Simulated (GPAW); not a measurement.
KClO3 (R3m), Cl K edge of atom 2, with 3 O at 1.51 Å (pyramidal, site symmetry 3m). Method: GPAW, LDA, full core hole (charged cell), 10-atom cell with 5.8 Å between holes, 5×5×5 k points, dipole transitions, Gaussian full width 0.9 eV up to 4 eV, rising linearly to 3.5 eV at 25 eV.

```
K Cl O
1.0
     2.91201    1.68125    3.03490
    -2.91201    1.68125    3.03490
     0.00000   -3.36250    3.03490
K Cl O
1 1 3
Direct
  0.98146 0.98146 0.98146
  0.48914 0.48914 0.48914
  0.41275 0.41275 0.82886
  0.41275 0.82886 0.41275
  0.82886 0.41275 0.41275
```

Energy from the lowest empty level; a common scale on which the isotropic spectrum has a mean of 1 over the first 20 eV.

```tsv
E (eV)	curve 1	curve 2
-2.0	0.00	0.00
-1.5	0.00	0.00
-1.0	0.26	0.01
-0.5	4.52	0.18
0.0	15.26	1.77
0.5	10.15	6.84
1.0	1.47	7.65
1.5	0.08	1.97
2.0	0.00	0.10
2.5	0.00	0.01
3.0	0.02	0.10
3.5	0.14	0.34
4.0	0.30	0.26
4.5	0.22	0.16
5.0	0.15	0.14
5.5	0.18	0.15
6.0	0.29	0.24
6.5	0.45	0.32
7.0	0.57	0.32
7.5	0.61	0.29
8.0	0.51	0.21
8.5	0.37	0.16
9.0	0.35	0.18
9.5	0.46	0.23
10.0	0.63	0.30
10.5	0.88	0.39
11.0	1.25	0.55
11.5	1.62	0.84
12.0	1.77	1.16
12.5	1.64	1.34
13.0	1.43	1.30
13.5	1.25	1.09
14.0	1.09	0.85
14.5	0.93	0.66
15.0	0.80	0.53
15.5	0.72	0.45
16.0	0.69	0.39
16.5	0.71	0.36
17.0	0.75	0.35
17.5	0.79	0.34
18.0	0.81	0.35
18.5	0.78	0.38
19.0	0.72	0.42
19.5	0.62	0.46
20.0	0.51	0.49
20.5	0.41	0.52
21.0	0.35	0.53
21.5	0.30	0.53
22.0	0.28	0.53
22.5	0.27	0.54
23.0	0.26	0.55
23.5	0.26	0.56
24.0	0.26	0.57
24.5	0.27	0.58
25.0	0.28	0.59
25.5	0.29	0.61
26.0	0.30	0.62
26.5	0.32	0.63
27.0	0.34	0.63
27.5	0.35	0.63
28.0	0.36	0.63
28.5	0.37	0.62
29.0	0.38	0.61
29.5	0.38	0.61
30.0	0.37	0.62
30.5	0.37	0.63
31.0	0.36	0.65
31.5	0.36	0.68
32.0	0.36	0.72
```

**Question.** The curves are for the electric vector along different Cartesian axes of the cell as given, averaged over the symmetry-equivalent atoms. Which is which?

Curve 1: along x (⊥ c) (the other in-plane axis gives the same curve within 3 %), main maxima 0.1 eV (15.99) and 12.0 eV (1.77). Curve 2: along z (c), main maxima 0.8 eV (8.64), 3.6 eV (0.36) and 12.6 eV (1.35). A K edge sees empty p states on the absorber. Each direction probes the empty orbitals that point along it. The holes are only 5.8 Å apart, so the shape is probably not converged with cell size; no larger cell was run here. The mesh is coarse (0.26 Å⁻¹ between points), so small maxima may be mesh ripples.

Wall times in the study that this comes from, which may hold more runs than are used here (GPAW, LDA, KClO3, cutoff 500 eV), all on 2 MPI ranks of Arm Neoverse N1, shared host:

| run | atoms | k-mesh | spectrum's k-mesh | empty bands | core hole | runs | wall time |
| --- | --- | --- | --- | --- | --- | --- | --- |
| SCF | 5 | 6×6×6 | – | – | – | 1 | 47 s |
| SCF | 10 | 4×4×4 | – | – | – | 4 | 1.8 to 2.6 min each |
| core-level spectrum | 10 | 4×4×4 | 5×5×5 | 109 | FCH | 1 | 13 min |
| core-level spectrum | 10 | 4×4×4 | 5×5×5 | 99 | FCH | 1 | 14 min |
| core-level spectrum | 10 | 4×4×4 | 5×5×5 | 103 | FCH | 1 | 11 min |
| core-level spectrum | 10 | 4×4×4 | 5×5×5 | 112 | FCH | 1 | 16 min |

[Banner, clock and machine lines of the logs are left out without a mark of their own.]

[Logs are printed without paths, hosts, clocks, repeated set-up lines and the standing remarks that a program may print on its own settings, such as how far it seeks lower states.]

[Hosts, paths, dates, database ids (printed as entryN), source tags and the programs' standing remarks are cut or masked in the printed files.]

[Lists of maxima count a maximum above −3 eV only where it reaches 4 % of the highest in the window and stands out from its surroundings by 2 % of it (1.5 % where it reaches 55 %); shoulders and weaker maxima are passed over, and of the rest the first, up to two pre-edge ones and the few strongest are named.]
